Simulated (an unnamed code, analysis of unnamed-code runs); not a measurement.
# Migration in LaOF (R-3m): V_O hop (4.0 Å), charge +2, part 2 of 3

Aim: the barrier of one jump in LaOF (R-3m) at charge +2: V_O hop (4.0 Å). The model is a cell of 36 host atoms with 1 O taken out; O is the atom that moves.

unnamed code; plane-wave PAW DFT, PBEsol; nudged elastic band between two relaxed defect structures at fixed charge in a uniform background.

So far: The starting structure; Relaxation of the start point, charge +2.

### Step 3. Relaxation of the end point, charge +2

Level of this step: plane-wave PAW DFT, PBEsol; relaxation of all atoms of a defect supercell at fixed charge in a uniform background (unnamed code).

The end point is relaxed in the same cell and settings, so that the two energies compare. Atoms more than 3.2 Å from the middle of the hop start where the first relaxation left them, the nearer ones on or close to their ideal places, with small random displacements.

qp2.end/input.yaml reads:

```yaml
crystal:
  lattice:
    - [-4.01323028, 6.95111875, 0.0]
    - [-12.03969085, 0.0, 0.0]
    - [-2.00661514, 1.15851979, 6.68937332]
  atoms:
    - { symbol: La, position: [0.13663053, 0.08095804, 0.22313842] }
    - { symbol: La, position: [0.37181122, 0.24535615, 0.77926992] }
[... 5 atom lines left out ...]
    - { symbol: La, position: [0.37087889, 0.58058593, 0.77472663] }
    - { symbol: O, position: [0.18970468, 0.46089715, 0.86730106] }
    - { symbol: O, position: [0.3115528, 0.5410352, 0.13068319] }
[... 1 atom line left out ...]
    - { symbol: F, position: [0.43409602, 0.62422687, 0.39065665] }
    - { symbol: La, position: [0.12912111, 0.7527474, 0.22527337] }
    - { symbol: La, position: [0.37087889, 0.91391926, 0.77472663] }
    - { symbol: O, position: [0.688649, 0.459099, 0.868105] }
[... 9 atom lines left out ...]
    - { symbol: La, position: [0.62912111, 0.41941407, 0.22527337] }
    - { symbol: La, position: [0.87087889, 0.58058593, 0.77472663] }
    - { symbol: O, position: [0.80500748, 0.53323706, 0.11169577] }
    - { symbol: F, position: [0.58198988, 0.38360717, 0.63762494] }
[... 5 atom lines left out ...]
    - { symbol: F, position: [0.56449263, 0.70966176, 0.6130442] }
    - { symbol: F, position: [0.93872945, 0.95998464, 0.3781589] }
total_charge: 2
basis:
  ecutwfc: 420
  xc_grid: 2
hamiltonian:
  xc: pbesol
kpoints:
  mp_grid: { grid: [1, 1, 1] }
scf:
  occupations: { method: fixed }
  max_iter: 100
output:
  forces: true
relax:
  f_tol: 0.02
  max_steps: 70
  random_displacement: { amplitude: 0.01, seed: 8199 }
```

The run is started by

```
$ dft run input.yaml --threads 4 --pin off --max-ram 7536MiB --backend cpu --events-out ev --progress --plain --runs-dir out
```

Numbers of over 12 decimals in the logs are rounded to 6 here.

The program printed:

```text
[...]
Crystal: 35 atoms, lattice volume = 559.829 Å³
Basis set: ecut = 420 eV, 10937 PW (Γ), exchange–correlation on 108×162×96 points (8 copies of the dense FFT grid, shifted against one another)
Bands: 175, of which v1, the nominal top of the filled ones, is band 140 counted from 1 (139 counted from 0)
Symmetry: 1 space group operations
k-points: 1
[...]
SCF iter   1: F=—  HF=-89801.841943 eV  |F-HF|=—  |Δ(HF+E_count)|=         —  Δρ=1.27e-2  dr2=3.94e0  ethr=1.77e-3  ⟨swp⟩=6.0  Hψ=624  notcnv=0  defer=33
[...]
SCF iter   9: F=-89800.625430 eV  HF=-89800.625429 eV  |F-HF|=7.61e-7  |Δ(HF+E_count)|=   2.03e-7  Δρ=3.13e-5  dr2=5.62e-6  ethr=3.57e-9  ⟨swp⟩=3.0  Hψ=717  notcnv=0
SCF 1 converged in 9 iterations: F = -89800.625430 eV  dr2 = 5.62e-6
[...]
- { symbol: F, position: [0.080484, 0.717591, 0.637564] }
    - { symbol: F, position: [0.447845, 0.951677, 0.372886] }
    - { symbol: La, position: [0.632099, 0.086644, 0.216382] }
    - { symbol: La, position: [0.878625, 0.244341, 0.771000] }
    - { symbol: O, position: [0.686646, 0.126039, 0.865574] }
    - { symbol: O, position: [0.814948, 0.206502, 0.125923] }
    - { symbol: F, position: [0.561707, 0.045535, 0.606522] }
    - { symbol: F, position: [0.940384, 0.284494, 0.386069] }
    - { symbol: La, position: [0.634956, 0.415086, 0.223169] }
    - { symbol: La, position: [0.870282, 0.579325, 0.779354] }
    - { symbol: O, position: [0.811499, 0.542261, 0.130653] }
    - { symbol: F, position: [0.568967, 0.372352, 0.611122] }
    - { symbol: F, position: [0.921756, 0.630739, 0.405319] }
    - { symbol: La, position: [0.633129, 0.749024, 0.220221] }
    - { symbol: La, position: [0.848098, 0.926431, 0.767914] }
    - { symbol: O, position: [0.688021, 0.794857, 0.867411] }
    - { symbol: O, position: [0.842670, 0.867001, 0.111208] }
    - { symbol: F, position: [0.525219, 0.717446, 0.640011] }
    - { symbol: F, position: [0.932602, 0.958251, 0.390548] }
[key lines of the parts left out:]
SCF converged after 6 iterations
Free energy (F): -89803.960921 eV
Fermi energy:    8.208917 eV
```

Elapsed: 13 s, on 4 threads of Intel Xeon Platinum 8488C (Sapphire Rapids), shared host; peak memory 0.76 GiB; 46 s of CPU time.

Relaxation path:

| step | energy less that of the first step (eV) | largest force component (eV/Å) |
| --- | --- | --- |
| 1 | 0.0000 | 3.2634 |
| 2 | -2.5301 | 0.9203 |
| 3 | -3.2574 | 0.2231 |
| 4 | -3.2740 | 0.3093 |
| 5 | -3.3288 | 0.0937 |
| 6 | -3.3345 | 0.0389 |
| 7 | -3.3275 | 0.1012 |
| 8 | -3.3353 | 0.0236 |
| 9 | -3.3355 | 0.0089 |

Relaxation step 7 was tried and not accepted.

The atoms that moved most (Å, from the sites as typed, ahead of the random displacement):

| atom | dx | dy | dz | length |
| --- | --- | --- | --- | --- |
| F17 | -0.203 | 0.157 | 0.207 | 0.329 |
| F28 | 0.242 | -0.121 | -0.178 | 0.324 |
| F11 | -0.012 | 0.219 | -0.208 | 0.302 |
| F34 | 0.011 | -0.242 | 0.180 | 0.301 |
| F29 | -0.111 | -0.156 | 0.217 | 0.289 |
| La13 | 0.004 | 0.018 | 0.270 | 0.271 |
| O33 | 0.015 | 0.199 | -0.119 | 0.233 |
| O27 | -0.172 | 0.067 | 0.126 | 0.224 |

Neighbours of O15 at the end:

| atom | distance (Å) |
| --- | --- |
| La8 | 2.339 |
| La25 | 2.367 |
| La20 | 2.376 |
| La26 | 2.398 |
| F11 | 2.842 |
| O22 | 2.843 |
| F28 | 2.895 |
| O27 | 2.921 |
| F34 | 2.942 |

Read from the output:

| Quantity | Value |
| --- | --- |
| free energy | -89803.9609 eV |
| r.m.s. move of the farther half of the atoms | 0.1098 Å |
| largest move from the ideal geometry of this structure, a common shift of the far atoms taken out | 0.3233 Å |

The relaxation gained 3.335 eV and ended with a largest force component of 0.0089 eV/Å. The end lies within 1 meV of the start.

### Step 4. Nudged elastic band, charge +2

3 movable images are laid between the ends on a pair-potential path, which keeps atoms from colliding in the first guess. Each image feels the true force across the path and a spring force along it. The highest image is set to climb to the top of the path.

This step: plane-wave PAW DFT, PBEsol; nudged elastic band between two relaxed defect structures at fixed charge in a uniform background.

qp2.neb/input.yaml reads:

```yaml
crystal:
  lattice:
    - [-4.01323028, 6.95111875, 0.0]
    - [-12.03969085, 0.0, 0.0]
    - [-2.00661514, 1.15851979, 6.68937332]
  atoms:
    - { symbol: La, position: [0.13346284, 0.08261094, 0.22394526] }
    - { symbol: La, position: [0.36864353, 0.24700905, 0.78007676] }
    - { symbol: O, position: [0.19548427, 0.11992687, 0.87012824] }
    - { symbol: O, position: [0.30970644, 0.20995315, 0.13133714] }
    - { symbol: F, position: [0.06728771, 0.03996036, 0.61210406] }
    - { symbol: F, position: [0.41993472, 0.29851243, 0.40610677] }
    - { symbol: La, position: [0.1315486, 0.41658537, 0.22097928] }
    - { symbol: La, position: [0.34644463, 0.59416501, 0.7687565] }
    - { symbol: O, position: [0.18653699, 0.46255005, 0.8681079] }
    - { symbol: O, position: [0.34103837, 0.53470912, 0.11199938] }
    - { symbol: F, position: [0.02372518, 0.38502608, 0.64084739] }
    - { symbol: F, position: [0.43092833, 0.62587977, 0.3914635] }
    - { symbol: La, position: [0.13052249, 0.75418121, 0.21721973] }
    - { symbol: La, position: [0.37705653, 0.91196813, 0.77179261] }
    - { symbol: O, position: [0.18503865, 0.79368351, 0.86647379] }
    - { symbol: O, position: [0.31341788, 0.87406948, 0.12682354] }
    - { symbol: F, position: [0.05995507, 0.71325352, 0.60738047] }
    - { symbol: F, position: [0.43880525, 0.95218211, 0.38673782] }
    - { symbol: La, position: [0.62920156, 0.08468108, 0.22590501] }
    - { symbol: La, position: [0.89025559, 0.2282484, 0.76996744] }
    - { symbol: O, position: [0.68837781, 0.12476455, 0.86820398] }
    - { symbol: O, position: [0.79680451, 0.22921881, 0.11520617] }
    - { symbol: F, position: [0.56193845, 0.04504652, 0.60980905] }
    - { symbol: F, position: [0.94161639, 0.28677798, 0.3924255] }
    - { symbol: La, position: [0.62338827, 0.41472811, 0.26659063] }
    - { symbol: La, position: [0.88151429, 0.59022081, 0.76527404] }
    - { symbol: O, position: [0.80183979, 0.53488995, 0.11250261] }
    - { symbol: F, position: [0.57882219, 0.38526007, 0.63843178] }
    - { symbol: F, position: [0.94644348, 0.61924586, 0.37365682] }
    - { symbol: La, position: [0.62988555, 0.75068251, 0.22172634] }
    - { symbol: La, position: [0.86383862, 0.91912345, 0.77317218] }
    - { symbol: O, position: [0.69314116, 0.79046912, 0.8691741] }
    - { symbol: O, position: [0.80788432, 0.87746748, 0.12968325] }
    - { symbol: F, position: [0.57894865, 0.68769627, 0.62825623] }
    - { symbol: F, position: [0.93556176, 0.96163753, 0.37896574] }
total_charge: 2
basis:
  ecutwfc: 420
  xc_grid: 2
hamiltonian:
  xc: pbesol
kpoints:
  mp_grid: { grid: [1, 1, 1] }
scf:
  occupations: { method: fixed }
  max_iter: 100
output:
  forces: true
neb:
  images: 3
  f_tol: 0.05
  climbing: true
  initial_path: idpp
  max_iterations: 45
  order_check: false
  final_atoms:
    - { symbol: La, position: [0.12967989, 0.08414804, 0.22275541] }
    - { symbol: La, position: [0.36360135, 0.25254888, 0.77423106] }
[... 5 atom lines left out ...]
    - { symbol: La, position: [0.39002487, 0.56168496, 0.7710259] }
    - { symbol: O, position: [0.18814208, 0.4582301, 0.86922243] }
    - { symbol: O, position: [0.29672145, 0.56249689, 0.11630968] }
[... 1 atom line left out ...]
    - { symbol: F, position: [0.44141826, 0.62026216, 0.39328772] }
    - { symbol: La, position: [0.12315611, 0.74816534, 0.2676245] }
    - { symbol: La, position: [0.38124252, 0.92363545, 0.76634531] }
    - { symbol: O, position: [0.69519749, 0.4533825, 0.87122822] }
[... 9 atom lines left out ...]
    - { symbol: La, position: [0.63312409, 0.41611927, 0.22503467] }
    - { symbol: La, position: [0.86845085, 0.58035882, 0.78121935] }
    - { symbol: O, position: [0.8096677, 0.54329483, 0.13251839] }
    - { symbol: F, position: [0.56713535, 0.37338545, 0.61298765] }
[... 5 atom lines left out ...]
    - { symbol: F, position: [0.52338715, 0.71847929, 0.6418761] }
    - { symbol: F, position: [0.93077038, 0.95928481, 0.39241361] }
```

The program printed:

```text
[...]
Warning: neb: disabling space-group detection — the band's intermediate images generally break the endpoint symmetry, so no spatial operation reduces the k-mesh or symmetrises the density, except that a semilocal band can use its path's symmetry ahead of [...]
[...]
parallel-image band execution: 3 concurrent image workers
NEB image 0
Crystal: 35 atoms, lattice volume = 559.829 Å³
Basis set: ecut = 420 eV, 10937 PW (Γ), exchange–correlation on 108×162×96 points (8 copies of the dense FFT grid, shifted against one another)
Bands: 175, of which v1, the nominal top of the filled ones, is band 140 counted from 1 (139 counted from 0)
Symmetry: 1 space group operations
k-points: 1
[...]
SCF iter   1: F=—  HF=-89804.052095 eV  |F-HF|=—  |Δ(HF+E_count)|=         —  Δρ=7.77e-3  dr2=5.03e-1  ethr=1.77e-3  ⟨swp⟩=6.0  Hψ=622  notcnv=0  defer=33
[...]
SCF iter  11: F=-89803.960903 eV  HF=-89803.960903 eV  |F-HF|=1.85e-8  |Δ(HF+E_count)|=   1.97e-8  Δρ=1.74e-6  dr2=1.80e-8  ethr=3.57e-11  ⟨swp⟩=2.0  Hψ=591  notcnv=0
SCF 1 converged in 11 iterations: F = -89803.960903 eV  dr2 = 1.80e-8
[...]
NSCF: frozen V_eff on 1 k-points
NEB image 4
SCF iter   1: F=—  HF=-89804.051863 eV  |F-HF|=—  |Δ(HF+E_count)|=         —  Δρ=7.77e-3  dr2=5.03e-1  ethr=1.77e-3  ⟨swp⟩=6.0  Hψ=622  notcnv=0  defer=33
[...]
SCF iter  11: F=-89803.960921 eV  HF=-89803.960921 eV  |F-HF|=1.87e-8  |Δ(HF+E_count)|=   9.76e-9  Δρ=1.72e-6  dr2=1.77e-8  ethr=3.57e-11  ⟨swp⟩=2.0  Hψ=591  notcnv=0
SCF 2 converged in 11 iterations: F = -89803.960921 eV  dr2 = 1.77e-8
[...]
NEB end point (image 0): max|allowed force component| = 7.006e-3 eV/Å (the criterion of neb.relax_end_points is 1.000e-2)
NEB end point (image 4): max|allowed force component| = 8.902e-3 eV/Å (the criterion of neb.relax_end_points is 1.000e-2)
NEB image 1
SCF iter   1: F=—  HF=-89801.509300 eV  |F-HF|=—  |Δ(HF+E_count)|=         —  Δρ=8.54e-3  dr2=8.61e-1  ethr=1.77e-3  ⟨swp⟩=6.0  Hψ=624  notcnv=0  defer=33
[...]
SCF iter  12: F=-89801.320287 eV  HF=-89801.320287 eV  |F-HF|=1.23e-8  |Δ(HF+E_count)|=   4.03e-8  Δρ=2.56e-6  dr2=3.67e-8  ethr=3.57e-11  ⟨swp⟩=4.0  Hψ=587  notcnv=0
SCF 3 converged in 12 iterations: F = -89801.320287 eV  dr2 = 3.67e-8
NEB image 2
SCF iter   1: F=—  HF=-89799.445473 eV  |F-HF|=—  |Δ(HF+E_count)|=         —  Δρ=8.98e-3  dr2=7.52e-1  ethr=1.77e-3  ⟨swp⟩=6.0  Hψ=624  notcnv=0  defer=33
[...]
SCF iter  12: F=-89799.281518 eV  HF=-89799.281518 eV  |F-HF|=1.13e-8  |Δ(HF+E_count)|=   4.74e-9  Δρ=1.71e-6  dr2=1.94e-8  ethr=3.57e-11  ⟨swp⟩=3.0  Hψ=598  notcnv=0
SCF 4 converged in 12 iterations: F = -89799.281518 eV  dr2 = 1.94e-8
NEB image 3
SCF iter   1: F=—  HF=-89801.505192 eV  |F-HF|=—  |Δ(HF+E_count)|=         —  Δρ=8.47e-3  dr2=8.56e-1  ethr=1.77e-3  ⟨swp⟩=6.0  Hψ=628  notcnv=0  defer=32
[...]
SCF iter  12: F=-89801.318542 eV  HF=-89801.318542 eV  |F-HF|=1.63e-8  |Δ(HF+E_count)|=   4.93e-8  Δρ=2.82e-6  dr2=4.28e-8  ethr=3.57e-11  ⟨swp⟩=4.0  Hψ=587  notcnv=0
SCF 5 converged in 12 iterations: F = -89801.318542 eV  dr2 = 4.28e-8
NEB iter   1: max|band force component| = 2.695e0 eV/Å  barrier→ = 4.6794 eV  barrier← = 4.6794 eV  Δτ_max = 0.2000 Å  (58 SCF iters)
NEB image 1
[...]
iter 1 solved again at ethr=1.09e-3 eV; its pass at ethr=3.10e-3 eV (dr2=3.04e0 eV) is discarded
[...]
SCF iter  12: F=-89801.787430 eV  HF=-89801.787430 eV  |F-HF|=7.57e-9  |Δ(HF+E_count)|=   6.93e-8  Δρ=1.74e-6  dr2=2.00e-8  ethr=3.57e-11  ⟨swp⟩=4.0  Hψ=575  notcnv=0
SCF 6 converged in 12 iterations: F = -89801.787430 eV  dr2 = 2.00e-8
NEB image 2
[...]
SCF iter  12: F=-89800.386767 eV  HF=-89800.386767 eV  |F-HF|=3.93e-10  |Δ(HF+E_count)|=   1.49e-7  Δρ=2.43e-6  dr2=3.68e-8  ethr=3.57e-11  ⟨swp⟩=5.0  Hψ=579  notcnv=0
SCF 7 converged in 12 iterations: F = -89800.386767 eV  dr2 = 3.68e-8
NEB image 3
[...]
SCF iter  11: F=-89801.727665 eV  HF=-89801.727665 eV  |F-HF|=7.82e-8  |Δ(HF+E_count)|=   3.30e-8  Δρ=3.53e-6  dr2=9.65e-8  ethr=3.57e-11  ⟨swp⟩=3.0  Hψ=719  notcnv=0
SCF 8 converged in 11 iterations: F = -89801.727665 eV  dr2 = 9.65e-8
NEB iter   2: max|band force component| = 2.394e0 eV/Å  barrier→ = 3.5741 eV  barrier← = 3.5742 eV  Δτ_max = 0.1845 Å  (35 SCF iters)
NEB image 1
[...]
SCF iter  10: F=-89802.405047 eV  HF=-89802.405047 eV  |F-HF|=4.00e-9  |Δ(HF+E_count)|=   3.94e-7  Δρ=3.35e-6  dr2=6.39e-8  ethr=3.57e-11  ⟨swp⟩=4.0  Hψ=599  notcnv=0
SCF 9 converged in 10 iterations: F = -89802.405047 eV  dr2 = 6.39e-8
NEB image 2
[...]
SCF iter  11: F=-89801.138383 eV  HF=-89801.138383 eV  |F-HF|=2.17e-8  |Δ(HF+E_count)|=   7.89e-8  Δρ=2.32e-6  dr2=3.76e-8  ethr=3.57e-11  ⟨swp⟩=3.0  Hψ=720  notcnv=0
SCF 10 converged in 11 iterations: F = -89801.138383 eV  dr2 = 3.76e-8
NEB image 3
[...]
SCF iter  10: F=-89802.450873 eV  HF=-89802.450873 eV  |F-HF|=6.98e-10  |Δ(HF+E_count)|=   3.94e-7  Δρ=3.31e-6  dr2=6.49e-8  ethr=3.57e-11  ⟨swp⟩=4.0  Hψ=598  notcnv=0
SCF 11 converged in 10 iterations: F = -89802.450873 eV  dr2 = 6.49e-8
NEB iter   3: max|band force component| = 1.050e0 eV/Å  barrier→ = 2.8225 eV  barrier← = 2.8225 eV  Δτ_max = 0.0988 Å  (31 SCF iters)
[...]
NEB iter   4: max|band force component| = 7.211e-1 eV/Å  barrier→ = 2.6148 eV  barrier← = 2.6149 eV  Δτ_max = 0.0718 Å  (29 SCF iters)
[...]
NEB iter   5: max|band force component| = 3.680e-1 eV/Å  barrier→ = 2.5273 eV  barrier← = 2.5273 eV  CI = image 2  Δτ_max = 0.0744 Å  (27 SCF iters)
[...]
NEB iter   6: max|band force component| = 2.126e-1 eV/Å  barrier→ = 2.5063 eV  barrier← = 2.5063 eV  CI = image 2  Δτ_max = 0.0182 Å  (25 SCF iters)
[...]
NEB iter   7: max|band force component| = 1.131e-1 eV/Å  barrier→ = 2.4971 eV  barrier← = 2.4972 eV  CI = image 2  Δτ_max = 0.0137 Å  (22 SCF iters)
[...]
NEB iter   8: max|band force component| = 5.788e-2 eV/Å  barrier→ = 2.4934 eV  barrier← = 2.4934 eV  CI = image 2  Δτ_max = 0.0102 Å  (22 SCF iters)
NEB image 1
[...]
SCF iter   6: F=-89802.548513 eV  HF=-89802.548513 eV  |F-HF|=5.76e-9  |Δ(HF+E_count)|=   3.41e-8  Δρ=3.84e-6  dr2=7.56e-8  ethr=3.57e-11  ⟨swp⟩=5.0  Hψ=590  notcnv=0
SCF 27 converged in 6 iterations: F = -89802.548513 eV  dr2 = 7.56e-8
NEB image 2
[...]
SCF iter   7: F=-89801.468940 eV  HF=-89801.468940 eV  |F-HF|=5.15e-9  |Δ(HF+E_count)|=   1.56e-7  Δρ=3.01e-6  dr2=4.13e-8  ethr=3.57e-11  ⟨swp⟩=4.0  Hψ=586  notcnv=0
SCF 28 converged in 7 iterations: F = -89801.468940 eV  dr2 = 4.13e-8
NEB image 3
[...]
SCF iter   6: F=-89802.542799 eV  HF=-89802.542799 eV  |F-HF|=7.71e-9  |Δ(HF+E_count)|=   2.91e-8  Δρ=3.05e-6  dr2=4.93e-8  ethr=3.57e-11  ⟨swp⟩=5.0  Hψ=582  notcnv=0
SCF 29 converged in 6 iterations: F = -89802.542799 eV  dr2 = 4.93e-8
NEB image 1
[...]
NEB image 3
[...]
NEB image 2
[...]
the band table was solved once a step of the walk had ended and its energy, with any forces and stress, was formed, with the checks that follow a solve (1019 applications of the Hamiltonian). They found nothing against the state; [...]
NEB iter   9: max|band force component| = 3.085e-2 eV/Å  barrier→ = 2.4920 eV  barrier← = 2.4920 eV  CI = image 2  Δτ_max = 0.0000 Å  (19 SCF iters)
SCF converged after 7 iterations
Free energy (F): -89801.468940 eV
[...]
Internal energy: -89801.468940 eV  (E = F + TS)
E sigma→0 (E₀):  -89801.468940 eV
Fermi energy:    9.033474 eV
[...]
--- Forces (eV/Å), atoms counted from 1 ---
  atom   1  La    -0.00383940    -0.00534659     0.00534958
  atom   2  La     0.00958219    -0.01035054     0.00657724
  [... 5 atoms left out ...]
  atom   8  La    -0.02935085     0.01764022     0.01588958
  [... 1 atom left out ...]
  atom  10  O     -0.01432009    -0.00858349     0.00145569
  [... 2 atoms left out ...]
  atom  13  La     0.00576981     0.00322689    -0.00907798
  atom  14  La    -0.01347196     0.00530488     0.00578488
  atom  15  O      0.03701452    -0.01314188    -0.00462981
  [... 9 atoms left out ...]
  atom  25  La    -0.01461489     0.01358060    -0.00328420
  atom  26  La    -0.00594817    -0.00828992     0.02700932
  atom  27  O     -0.00850126    -0.00625895    -0.00100366
  atom  28  F      0.00273769     0.00031815    -0.00023851
  [... 5 atoms left out ...]
  atom  34  F     -0.00899608    -0.00452932     0.01259397
  [... 1 atom left out ...]
  max |Σ_I F_I| component: 7.20e-5 eV/Å
--- Band table (eV) ---
[...]
this run last wrote the band of iteration 9 to <dir>
--- NEB band (5 images, 9 band iterations, 268 SCF iterations) ---
  forward barrier  = 2.491963 eV
  backward barrier = 2.491981 eV
  climbing image's point = of an order that was not read
  energies are F+E_penalty+E_count in eV, relative to image 0
  image     s (Å)  Δ vs image 0  max|band force component| (eV/Å)
      0    0.0000      0.000000                                 —
      1    1.2703      1.412390                          1.998e-2
  *   2    2.5406      2.491963                          3.085e-2
      3    3.8817      1.418104                          2.534e-2
      4    5.2230     -0.000018                                 —
  climbing-image geometry (image 2):
  cell:  # Å, volume = 559.8291 Å³
    - [-4.01323028, 6.95111875, 0.0]
    - [-12.03969085, 0.0, 0.0]
    - [-2.00661514, 1.15851979, 6.68937332]
  atoms:
    - { symbol: La, position: [0.138522, 0.081201, 0.215370] }
    - { symbol: La, position: [0.355702, 0.252833, 0.775765] }
    - { symbol: O, position: [0.196118, 0.116915, 0.866742] }
    - { symbol: O, position: [0.309235, 0.208951, 0.127357] }
    - { symbol: F, position: [0.089172, 0.011430, 0.628193] }
    - { symbol: F, position: [0.437709, 0.286155, 0.404403] }
    - { symbol: La, position: [0.118024, 0.414740, 0.232833] }
    - { symbol: La, position: [0.361023, 0.575849, 0.785368] }
    - { symbol: O, position: [0.174031, 0.462532, 0.865543] }
    - { symbol: O, position: [0.291960, 0.528205, 0.149899] }
    - { symbol: F, position: [0.011613, 0.385314, 0.636993] }
    - { symbol: F, position: [0.434190, 0.620626, 0.404437] }
    - { symbol: La, position: [0.146410, 0.740618, 0.239748] }
    - { symbol: La, position: [0.394911, 0.896649, 0.777445] }
    - { symbol: O, position: [0.475147, 0.657626, 0.943303] }
    - { symbol: O, position: [0.307826, 0.876082, 0.127484] }
    - { symbol: F, position: [0.075994, 0.720074, 0.628375] }
    - { symbol: F, position: [0.450217, 0.958183, 0.358863] }
    - { symbol: La, position: [0.628590, 0.090363, 0.212034] }
    - { symbol: La, position: [0.896424, 0.220777, 0.758011] }
    - { symbol: O, position: [0.679395, 0.126305, 0.858921] }
    - { symbol: O, position: [0.778849, 0.244110, 0.088931] }
    - { symbol: F, position: [0.556239, 0.038623, 0.605106] }
    - { symbol: F, position: [0.928272, 0.276376, 0.390425] }
    - { symbol: La, position: [0.608778, 0.426761, 0.245874] }
    - { symbol: La, position: [0.853280, 0.591830, 0.778818] }
    - { symbol: O, position: [0.809663, 0.534964, 0.133820] }
    - { symbol: F, position: [0.577740, 0.384990, 0.638602] }
    - { symbol: F, position: [0.935449, 0.628159, 0.401166] }
    - { symbol: La, position: [0.636389, 0.747884, 0.219680] }
    - { symbol: La, position: [0.844553, 0.929025, 0.753186] }
    - { symbol: O, position: [0.699426, 0.795757, 0.862565] }
    - { symbol: O, position: [0.861952, 0.865706, 0.094273] }
    - { symbol: F, position: [0.564529, 0.716770, 0.575798] }
    - { symbol: F, position: [0.927764, 0.968513, 0.374506] }
```

The job ended after 59 s (4 threads; peak memory 1.6 GiB; 2.8 min of CPU time).

[end of part 2 of 3]

[Logs are printed without paths, hosts, clocks, repeated set-up lines and the standing remarks that a program may print on its own settings, such as how far it seeks lower states.]

[Hosts, paths, dates, database ids (printed as entryN), source tags and the programs' standing remarks are cut or masked in the printed files.]
